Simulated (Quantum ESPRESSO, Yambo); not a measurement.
CdTe (F-43m), treated twice.

The structure is cubic, space group F-43m (No. 216). The conventional cell has a = 6.480 Å, b = 6.480 Å, c = 6.480 Å, α = 90.00°, β = 90.00°, γ = 90.00°. Nearest to Cd lie 4 Te at 2.81 Å. Nearest to Te lie 4 Cd at 2.81 Å. Farther neighbours and most contacts between anions are not listed.

```xyz
2
Lattice="0.0000 3.2400 3.2400 3.2400 0.0000 3.2400 3.2400 3.2400 0.0000" Properties=species:S:1:pos:R:3 pbc="T T T"
Cd    0.0000    0.0000    0.0000
Te    1.6200    1.6200    1.6200
```

The cell and positions come from the Crystallography Open Database and are kept as given unless a step says otherwise. Spin-orbit coupling is left out unless a run names it.

The first (Yambo, G0W0 on PBE, norm-conserving files, 4×4×4 mesh, 137 bands, screening to 156.5 eV, Godby-Needs plasmon pole) moved the gap on the mesh from 0.77 eV to 1.54 eV.

What gap does the second give (Yambo, G0W0 on PBE with spin-orbit coupling, norm-conserving files, 4×4×4 mesh, 124 bands, screening to 95.2 eV, Godby-Needs plasmon pole)?

1.26 eV, that is −0.28 eV from the first. Spin-orbit coupling splits the edge states.

In the G0W0 run levels were corrected at 1 k point alone, so a gap called «on the mesh» is the least over those, and an edge elsewhere would be missed.

The 4×4×4 mesh is coarse for this cell, which bears on the long-range parts of exchange and screening.

Wall times in the study that this comes from, which may hold more runs than are used here (CdTe, 2 atoms, cutoff 94 Ry), on shared hosts:

| program | run | level | k-mesh | bands | screening cutoff | frequencies | hardware | wall time |
| --- | --- | --- | --- | --- | --- | --- | --- | --- |
| Quantum ESPRESSO's pw.x | SCF | PBE | 6×6×6 | – | – | – | 4 MPI ranks of Arm Neoverse V2 | 16 s |
| Quantum ESPRESSO's pw.x | states at fixed density | PBE | 4×4×4 | 137 | – | – | 4 MPI ranks of Arm Neoverse V2 | 22 s |
| Quantum ESPRESSO's pw.x | SCF | PBE, spin-orbit | 6×6×6 | – | – | – | 4 MPI ranks of Arm Neoverse V2 | 65 s |
| Quantum ESPRESSO's pw.x | states at fixed density | PBE, spin-orbit | 4×4×4 | 274 | – | – | 4 MPI ranks of Arm Neoverse V2 | 1.9 min |

Each time is that of one step. Some steps read the files of earlier runs, which need not all be listed here.

[Paths, hosts, dates, memory and timing lines, banners, echoed tables and standing remarks are left out of the program output.]

[Logs are printed without paths, hosts, clocks, repeated set-up lines and the standing remarks that a program may print on its own settings, such as how far it seeks lower states.]

[Runs of the session that timed out or met a known fault of the program may be left out.]

[Hosts, paths, dates, database ids (printed as entryN), source tags and the programs' standing remarks are cut or masked in the printed files.]

[This study's Quantum ESPRESSO runs used version 7.5.]
